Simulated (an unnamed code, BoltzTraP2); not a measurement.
# Band extrema and thermoelectric coefficients of BaO

Aim: where do the bands of BaO have their extrema, how heavy are electrons and holes, and what Seebeck coefficient follows?

Main program and level: unnamed code; DFT LDA, scalar-relativistic, plane waves, PAW.

### Step 1. The structure

It takes space group P6_3/mmc (No. 194, hexagonal). The conventional cell has a = 3.819 Å, b = 3.819 Å, c = 6.654 Å, α = 90.00°, β = 90.00°, γ = 120.00°. Nearest to Ba lie 6 O at 2.76 Å. O has 6 Ba at 2.76 Å nearest. Farther neighbours and most contacts between anions are not listed.

### Step 2. A first look on a coarse mesh

A coarse mesh with broad smearing shows cheaply whether there is a gap and how far the cell is from rest. The later settings follow from it.

Input file input.yaml:

```yaml
crystal:
  lattice:
    - [3.818633, 0.0, 0.0]
    - [-1.909317, 3.307034, 0.0]
    - [0.0, 0.0, 6.654199]
  atoms:
    - { symbol: Ba, position: [0.333333, 0.666667, 0.25] }
    - { symbol: Ba, position: [0.666667, 0.333333, 0.75] }
    - { symbol: O, position: [0.0, 0.0, 0.5] }
    - { symbol: O, position: [0.0, 0.0, 0.0] }
kpoints:
  mp_grid: { grid: [6, 6, 4] }
hamiltonian:
  xc: lda
scf:
  occupations: { method: gaussian, width: 0.1 }
output:
  forces: true
  stress: true
  eigenvalues: true
```

Started as:

```sh
$ dft run input.yaml --threads 2 --pin off --max-ram 5120MiB --backend cpu --events-out ev --progress --plain --runs-dir out
```

Numbers of over 12 decimals in the logs are rounded to 6 here.

The program printed:

```text
Warning: the atoms were moved onto the symmetric positions of the space group found under crystal.symmetry.tolerance 1.0e-5 (fractional; no operation is sought that the atoms, as they stand in a round, miss by more than twice it, and no atom is moved by as much as it), and the run uses the moved positions. Before a round's move an operation carried an atom to 3.82e-6 Å from where it should land, the largest such dist [...]
Engine: dft, aarch64-unknown-linux-gnu
Pseudopotentials: kind: paw
Pseudopotential: Ba, paw, valence charge 10, recommended cutoff 420 eV (normal), Ba.paw
Pseudopotential: O, paw, valence charge 6, recommended cutoff 420 eV (normal), O.paw
Functional definition: SPW92
  exchange = slater_x
  correlation = pw_c
Crystal: 4 atoms, lattice volume = 84.032 Å³
Basis set: ecut = 420 eV, 1631 PW (Γ)
Bands: 20, of which v1, the nominal top of the filled ones, is band 16 counted from 1 (15 counted from 0)
Symmetry: 24 space group operations
Space group: P63/mmc (ITA 194), of the structure as read, at distance tolerance 4.4e-5 Å
k-points: 21 of 144
Non-local potential: Ba, projectors of the file, l = 0: 3, l = 1: 2, l = 2: 2, l = 3: 2
Non-local potential: O, projectors of the file, l = 0: 2, l = 1: 2, l = 2: 1
PAW form: soft (Blöchl's): semilocal exchange-correlation on the pseudo side does not see the compensation charge
PAW frozen core: Ba, regenerated for the run's functional, and the local potential with it (the file was generated under x = pbe(κ = 0.804, μ = 0.219515), c = pbe(β = 0.066725))
PAW frozen core: O, regenerated for the run's functional, and the local potential with it (the file was generated under x = pbe(κ = 0.804, μ = 0.219515), c = pbe(β = 0.066725))
PAW one-centre angular grid: Ba, 194 points (default); XC on 64 Gauss nodes
PAW one-centre angular grid: O, 110 points (default); XC on 64 Gauss nodes
Initial density: superposition of atomic densities (neutral atoms: chi_scale 0, normalization atom), corrected by the library's trained network
Initial wavefunctions: pseudopotential atomic-orbital guess
Functional: x = slater, c = lda
SCF iter   1: F=—  HF=-12675.121922 eV  |F-HF|=—  |Δ(HF+E_count)|=         —  Δρ=1.31e-2  dr2=1.50e-1  ethr=1.77e-3  ⟨swp⟩=6.2  Hψ=2395  notcnv=0
preconditioner: auto → Resta (q_TF=auto, 2.323 Å⁻¹)  ε∞=4.4  [insulator: Δε(μ)=2.150 eV  Ē_g=11.686 eV  σ=0.100 eV  W_gap=1.00  n_scr=22 (ndim 8)  ℏωp=21.4 eV  f_vac=0.000  D(μ)=0.00/eV (n_scr^D=0)  ε∞_Penn≈4.4]
SCF iter   2: F=—  HF=-12675.096832 eV  |F-HF|=—  |Δ(HF+E_count)|=   2.51e-2  Δρ=7.23e-3  dr2=2.76e-2  ethr=4.69e-4  ⟨swp⟩=2.0  Hψ=910  notcnv=0
SCF iter   3: F=—  HF=-12675.090758 eV  |F-HF|=—  |Δ(HF+E_count)|=   6.07e-3  Δρ=1.86e-3  dr2=1.74e-3  ethr=8.63e-5  ⟨swp⟩=2.0  Hψ=630  notcnv=0
SCF iter   4: F=—  HF=-12675.090287 eV  |F-HF|=—  |Δ(HF+E_count)|=   4.71e-4  Δρ=2.29e-4  dr2=4.20e-5  ethr=5.45e-6  ⟨swp⟩=2.1  Hψ=627  notcnv=0
SCF iter   5: F=—  HF=-12675.090281 eV  |F-HF|=—  |Δ(HF+E_count)|=   5.25e-6  Δρ=5.24e-5  dr2=2.24e-6  ethr=1.31e-7  ⟨swp⟩=2.7  Hψ=773  notcnv=0
SCF iter   6: F=-12675.090282 eV  HF=-12675.090282 eV  |F-HF|=1.43e-8  |Δ(HF+E_count)|=   1.16e-7  Δρ=5.01e-6  dr2=2.15e-8  ethr=3.13e-10  ⟨swp⟩=4.5  Hψ=1992  notcnv=0
SCF 1 converged in 6 iterations: F = -12675.090282 eV  dr2 = 2.15e-8
  greatest PAW one-centre occupation: 0.956 electrons in one spin orbital (limit 2), on the Ba atom at site 1 (counted from 0), in its partial waves of l = 0
SCF converged after 6 iterations
Free energy (F): -12675.090282 eV
Harris-Foulkes:  -12675.090282 eV  (|F-HF|=1.43e-8)
Internal energy: -12675.090282 eV  (E = F + TS)
E sigma→0 (E₀):  -12675.090282 eV
Fermi energy:    9.535568 eV
--- Per-component energies (eV) ---
  E_band       = -35.032458
  E_kinetic    = 685.519037
  E_local      = -1123.430562  (includes V_loc(G=0)·N_el)
  E_nonlocal   = 219.914923
  E_hartree    = 397.138187
  E_xc         = -481.677220
  E_vxc        = -461.953583  (∫ρ·V_xc dr)
  E_paw        = -10408.431628  (= ΣΔE_a)
  E_vpaw       = -149.364171  (= ΣTr[D̂ρ^β])
  E_aug_tail   = 0.004871  (compensation charges beyond the density's cutoff)
  E_ewald      = -1964.886763
  E_core_change = 0.758874  (= ΣΔE_core)
  E_smearing   = -0.000000  (= −TS)
  E_closure    = -0.000000  (closes the sum)
  Σ components = -12675.090282   (vs F -12675.090282, Δ=0.00e0)
--- Forces (eV/Å), atoms counted from 1 ---
  atom   1  Ba    -0.00000000    -0.00000000    -0.00000000
  atom   2  Ba     0.00000000     0.00000000     0.00000000
  atom   3  O      0.00000000    -0.00000000     0.00000000
  atom   4  O     -0.00000000     0.00000000    -0.00000000
  max |Σ_I F_I| component: 1.16e-18 eV/Å
--- Stress (GPa, compression-positive) ---
       -6.022780      -0.000000      -0.000000
       -0.000000      -6.022780      -0.000000
       -0.000000      -0.000000      -6.452899
  P = ⅓ Tr σ = -6.1662 GPa (-61.662 kbar)
--- Band table (eV; the first three rows and the last of 21) ---
  k-point 0: bands = [... 12 lower, 7.3960, 7.4724, 7.4724, 8.3382, 11.2832, 12.0417, 12.4795, 13.5388]
  k-point 1: bands = [... 12 lower, 7.3926, 7.4467, 7.4467, 7.8914, 11.7519, 12.1295, 12.7379, 13.7803]
  k-point 2: bands = [... 12 lower, 7.4051, 7.4051, 7.4051, 7.4051, 12.2242, 12.2242, 13.7821, 13.7821]
  k-point 20: bands = [... 12 lower, 7.5152, 7.5152, 8.2765, 8.2765, 12.8642, 12.8642, 13.6401, 13.6401]
```

The job ended after 1.5 s (2 threads of Arm Neoverse V2, shared host; peak memory 0.32 GiB; 2.4 s of CPU time).

Numbers from this step:

* free energy: -12675.0903 eV
* pressure: -6.166 GPa
* energy per atom: -3168.7726 eV
* volume per atom: 21.01 Å³
* VBM k: 0, 0, 0
* CBM k: 0, -0.5, 0
* gap on the ground-state mesh: 2.399 eV
* direct gap on the ground-state mesh: 2.441 eV

The cell starts stretched (-6.2 GPa), and the mesh shows a gap of 2.40 eV.

### Step 3. Relaxation

Band edges move by tens of meV for each per cent of volume, so cell and ions are relaxed before anything is read from the bands.

input.yaml, the sections that differ from step 2:

```yaml
kpoints:
  mp_grid: { grid: [9, 9, 4] }
scf:
  occupations: { method: gaussian, width: 0.02 }
relax:
  adjacent_minimum: "off"
  f_tol: 0.005
  max_steps: 80
  cell: { stress_tol: 0.05 }
# crystal, hamiltonian, output: as in step 2
```

The program printed:

```text
[...]
Crystal: 4 atoms, lattice volume = 84.032 Å³
Basis set: ecut = 420 eV, 1631 PW (Γ)
Bands: 20, of which v1, the nominal top of the filled ones, is band 16 counted from 1 (15 counted from 0)
Symmetry: 24 space group operations
[...]
k-points: 36 of 324
[...]
SCF iter   1: F=—  HF=-12675.121876 eV  |F-HF|=—  |Δ(HF+E_count)|=         —  Δρ=1.31e-2  dr2=1.49e-1  ethr=1.77e-3  ⟨swp⟩=7.0  Hψ=4174  notcnv=0
[...]
SCF iter   6: F=-12675.090266 eV  HF=-12675.090266 eV  |F-HF|=1.57e-8  |Δ(HF+E_count)|=   7.57e-8  Δρ=5.37e-6  dr2=2.49e-8  ethr=3.13e-10  ⟨swp⟩=4.6  Hψ=3435  notcnv=0
SCF 1 converged in 6 iterations: F = -12675.090266 eV  dr2 = 2.49e-8
[...]
relax step   1: F+E_penalty+E_count = -12675.09026560 eV  Δ(F+E_penalty+E_count) = +0.000e0 eV  max|allowed force component| = 1.156e-17 eV/Å  Δτ_max = 0.0000 Å  P = -6.166 GPa  Ω = 84.032 Å³  (6 SCF iters, dr2 threshold 1.00e-7 eV, accepted)
Crystal: 4 atoms, lattice volume = 72.722 Å³
Basis set: ecut = 420 eV, 1377 PW (Γ)
[...]
iter 1 solved again at ethr=3.89e-5 eV; its pass at ethr=3.10e-3 eV (dr2=1.24e-2 eV) is discarded
[...]
SCF iter   6: F=-12675.187749 eV  HF=-12675.187749 eV  |F-HF|=8.84e-10  |Δ(HF+E_count)|=   2.16e-8  Δρ=3.19e-6  dr2=8.09e-9  ethr=6.77e-10  ⟨swp⟩=2.8  Hψ=2686  notcnv=0
SCF 2 converged in 6 iterations: F = -12675.187749 eV  dr2 = 8.09e-9
relax step   2: F+E_penalty+E_count = -12675.18774913 eV  Δ(F+E_penalty+E_count) = -9.748e-2 eV  max|allowed force component| = 7.517e-18 eV/Å  Δτ_max = 0.0000 Å  P = +5.709 GPa  Ω = 72.722 Å³  energy of the carried Pulay correction = +2.996e-2 eV  (6 SCF iters, dr2 threshold 4.00e-7 eV, accepted)
Crystal: 4 atoms, lattice volume = 77.691 Å³
Basis set: ecut = 420 eV, 1533 PW (Γ)
[...]
SCF iter   6: F=-12675.247570 eV  HF=-12675.247570 eV  |F-HF|=2.45e-9  |Δ(HF+E_count)|=   3.36e-7  Δρ=9.70e-6  dr2=4.00e-8  ethr=1.25e-9  ⟨swp⟩=6.1  Hψ=3447  notcnv=0
SCF 3 converged in 6 iterations: F = -12675.247570 eV  dr2 = 4.00e-8
relax step   3: F+E_penalty+E_count = -12675.24757000 eV  Δ(F+E_penalty+E_count) = -5.982e-2 eV  max|allowed force component| = 2.458e-18 eV/Å  Δτ_max = 0.0000 Å  P = -0.665 GPa  Ω = 77.691 Å³  energy of the carried Pulay correction = +1.629e-2 eV  (6 SCF iters, dr2 threshold 4.00e-7 eV, accepted)
[...]
relax step   4: F+E_penalty+E_count = -12675.24932505 eV  Δ(F+E_penalty+E_count) = -1.755e-3 eV  max|allowed force component| = 3.578e-18 eV/Å  Δτ_max = 0.0000 Å  P = -0.144 GPa  Ω = 77.284 Å³  energy of the carried Pulay correction = +1.736e-2 eV  (5 SCF iters, dr2 threshold 4.00e-7 eV, accepted)
[...]
relax step   5: F+E_penalty+E_count = -12675.25092521 eV  Δ(F+E_penalty+E_count) = -1.600e-3 eV  max|allowed force component| = 1.590e-18 eV/Å  Δτ_max = 0.0000 Å  P = -0.013 GPa  Ω = 77.127 Å³  energy of the carried Pulay correction = +1.779e-2 eV  (4 SCF iters, dr2 threshold 4.00e-7 eV, accepted)
[...]
relax step   6: F+E_penalty+E_count = -12675.23939048 eV  Δ(F+E_penalty+E_count) = +1.153e-2 eV  max|allowed force component| = 1.735e-18 eV/Å  Δτ_max = 0.0000 Å  P = -0.281 GPa  Ω = 77.127 Å³  stress off target by 2.97e-1 GPa  SCF on the basis re-selected at this cell (its energy is not comparable with the rows above)  (6 SCF iters)
[...]
relax step   7: F+E_penalty+E_count = -12675.24027436 eV  Δ(F+E_penalty+E_count) = -8.839e-4 eV  max|allowed force component| = 2.963e-18 eV/Å  Δτ_max = 0.0000 Å  P = -0.006 GPa  Ω = 76.879 Å³  energy of the carried Pulay correction = +6.562e-4 eV  (4 SCF iters, dr2 threshold 2.21e-7 eV, accepted)
[...]
SCF iter   1: F=—  HF=-12675.239629 eV  |F-HF|=—  |Δ(HF+E_count)|=         —  Δρ=2.53e-5  dr2=8.71e-8  ethr=4.91e-7  ⟨swp⟩=2.3  Hψ=5860  notcnv=0
eigensolver tolerance schedule: the retry pair's looser diagonalisation over-reported the residual by 1804.82 of it (diagonalisation noise at 0.40 of the residual, at the tolerance the schedule requests for it); recorded, not acted on — ethr = c·dr2/N_el stays at c = 1.0e-1
[...]
SCF iter   2: F=—  HF=-12675.239629 eV  |F-HF|=—  |Δ(HF+E_count)|=   3.19e-7  Δρ=1.20e-5  dr2=3.10e-8  ethr=2.72e-10  ⟨swp⟩=2.9  Hψ=1465  notcnv=0
[...]
SCF iter   6: F=-12675.239629 eV  HF=-12675.239629 eV  |F-HF|=5.46e-12  |Δ(HF+E_count)|=  1.64e-11  Δρ=1.43e-7  dr2=1.07e-11  ethr=1.00e-12  ⟨swp⟩=4.0  Hψ=2609  notcnv=0
SCF 8 converged in 6 iterations: F = -12675.239629 eV  dr2 = 1.07e-11
relax step   8: F+E_penalty+E_count = -12675.23962917 eV  Δ(F+E_penalty+E_count) = +6.452e-4 eV  max|allowed force component| = 3.072e-18 eV/Å  Δτ_max = 0.0000 Å  P = -0.015 GPa  Ω = 76.879 Å³  stress off target by 1.66e-2 GPa  SCF on the basis re-selected at this cell (its energy is not comparable with the rows above)  (6 SCF iters)
[...]
SCF converged after 6 iterations
Free energy (F): -12675.239629 eV
[...]
Internal energy: -12675.239629 eV  (E = F + TS)
E sigma→0 (E₀):  -12675.239629 eV
Fermi energy:    10.683971 eV
[...]
--- Stress (GPa, compression-positive) ---
       -0.016607       0.000000       0.000000
        0.000000      -0.016607      -0.000000
        0.000000      -0.000000      -0.010932
  P = ⅓ Tr σ = -0.0147 GPa (-0.147 kbar)
--- Band table (eV; the first three rows and the last of 36) ---
  k-point 0: bands = [... 12 lower, 8.3454, 8.3794, 8.3794, 9.4036, 12.8538, 13.2413, 13.6114, 14.8183]
  k-point 1: bands = [... 12 lower, 8.3326, 8.3567, 8.3567, 8.9395, 13.2922, 13.3535, 13.9486, 15.0868]
  k-point 2: bands = [... 12 lower, 8.3269, 8.3269, 8.3269, 8.3269, 13.5399, 13.5399, 15.3253, 15.3253]
  k-point 35: bands = [... 12 lower, 8.5301, 8.5301, 9.4773, 9.4773, 14.2793, 14.2793, 14.9308, 14.9308]
--- Relaxed structure (6 steps of the walk, 6 accepted, 2 SCFs on fresh bases) ---
  F+E_penalty+E_count = -12675.23962917 eV   max|allowed force component| = 3.072e-18 eV/Å   (the final SCF, on the basis selected at the relaxed cell)
  cell:  # Å, volume = 76.8785 Å³
    - [3.703491, 2.7997076868744275e-7, 0]
    - [-1.851746, 3.207317, 0]
    - [0, 0, 6.472199]
  atoms:
    - { symbol: Ba, position: [0.333333, 0.666667, 0.25] }
    - { symbol: Ba, position: [0.666667, 0.333333, 0.750000] }
    - { symbol: O, position: [0, 0, 0.5] }
    - { symbol: O, position: [0, 0, 0] }
```

Run time: 12 s. Hardware: 2 threads; peak memory 0.37 GiB.

Step by step:

| step | energy less that of the first step (eV) | largest force component (eV/Å) | pressure (GPa) | volume (Å³) |
| --- | --- | --- | --- | --- |
| 1 | 0.0000 | 0.0000 | -6.17 | 84.03 |
| 2 | -0.0975 | 0.0000 | 5.71 | 72.72 |
| 3 | -0.1573 | 0.0000 | -0.67 | 77.69 |
| 4 | -0.1591 | 0.0000 | -0.14 | 77.28 |
| 5 | -0.1607 | 0.0000 | -0.01 | 77.13 |
| 6* | -0.1491 | 0.0000 | -0.28 | 77.13 |
| 7 | -0.1500 | 0.0000 | -0.01 | 76.88 |
| 8* | -0.1494 | 0.0000 | -0.01 | 76.88 |

Relaxation steps marked * repeat the geometry before them on a plane-wave basis chosen anew for their cell, so energy and pressure can jump there.

The run keeps the 24 symmetry operations that it works with, so distortions that break them were not tested.

| conventional cell, symmetrised | before | after | change |
| --- | --- | --- | --- |
| a (Å) | 3.819 | 3.703 | -3.0 % |
| b (Å) | 3.819 | 3.703 | -3.0 % |
| c (Å) | 6.654 | 6.472 | -2.7 % |
| volume (Å³/atom) | 21.01 | 19.22 | -8.5 % |

Final coordinates:

```cif
data_structure
_symmetry_space_group_name_H-M 'P 1'
_symmetry_Int_Tables_number 1
_cell_length_a 3.7035
_cell_length_b 3.7035
_cell_length_c 6.4722
_cell_angle_alpha 90.000
_cell_angle_beta 90.000
_cell_angle_gamma 120.000
_cell_volume 76.88
loop_
_atom_site_label
_atom_site_type_symbol
_atom_site_fract_x
_atom_site_fract_y
_atom_site_fract_z
_atom_site_occupancy
Ba1 Ba 0.33333 0.66667 0.25000 1
Ba2 Ba 0.66667 0.33333 0.75000 1
O3 O 0.00000 0.00000 0.50000 1
O4 O 0.00000 0.00000 0.00000 1
```

Numbers from this step:

```yaml
free_energy: -12675.2396 eV
pressure: -0.01472 GPa
energy_per_atom: -3168.8099 eV
volume_per_atom: 19.22 Å³
vbm_k: 0.3333, 0.3333, -0.5
cbm_k: 0, 0.4444, 0
gap_on_the_ground_state_mesh: 2.413 eV
direct_gap_on_the_ground_state_mesh: 2.454 eV
```

The relaxation ends with a pressure of -0.01 GPa.

### Step 4. Relaxation

This relaxation starts from the cell in which the run before ended, with a plane-wave basis chosen for that cell.

input.yaml, the sections that differ from step 3:

```yaml
crystal:
  lattice:
    - [3.703490949, 2.8e-07, 0.0]
    - [-1.8517457169, 3.2073171045, 0.0]
    - [0.0, 0.0, 6.4721993917]
  atoms:
    - { symbol: Ba, position: [0.3333333333, 0.6666666667, 0.25] }
    - { symbol: Ba, position: [0.6666666667, 0.3333333333, 0.75] }
    - { symbol: O, position: [0.0, 0.0, 0.5] }
    - { symbol: O, position: [0.0, 0.0, 0.0] }
# kpoints, hamiltonian, scf, output, relax: as in step 3
```

The program printed:

```text
[...]
Crystal: 4 atoms, lattice volume = 76.879 Å³
Basis set: ecut = 420 eV, 1521 PW (Γ)
Bands: 20, of which v1, the nominal top of the filled ones, is band 16 counted from 1 (15 counted from 0)
Symmetry: 24 space group operations
[...]
k-points: 36 of 324
[...]
--- Relaxed structure (1 steps of the walk, 1 accepted, 1 SCFs on fresh bases) ---
[...]
cell:  # Å, volume = 76.8785 Å³
    - [3.703491, 2.7994970532845635e-7, 0.0]
    - [-1.851746, 3.207317, 0.0]
    - [0.0, 0.0, 6.4721993917]
  atoms:
    - { symbol: Ba, position: [0.333333, 0.666667, 0.250000] }
    - { symbol: Ba, position: [0.666667, 0.333333, 0.750000] }
    - { symbol: O, position: [0.0, 0.0, 0.500000] }
    - { symbol: O, position: [0.0, 0.0, 0.0] }
[key lines of the parts left out:]
SCF converged after 6 iterations
Free energy (F): -12675.239629 eV
Fermi energy:    10.683970 eV
P = ⅓ Tr σ = -0.0147 GPa (-0.147 kbar)
```

Wall time 3.4 s (2 threads); peak memory 0.35 GiB.

Little changed from the start: no atom moved by 0.005 Å and no cell edge by 0.1 %.

[end of part 1 of 3]

[Launcher and loader lines and one remark on files are left out of these logs.]

[Logs are printed without paths, hosts, clocks, repeated set-up lines and the standing remarks that a program may print on its own settings, such as how far it seeks lower states.]

[Hosts, paths, dates, database ids (printed as entryN), source tags and the programs' standing remarks are cut or masked in the printed files.]
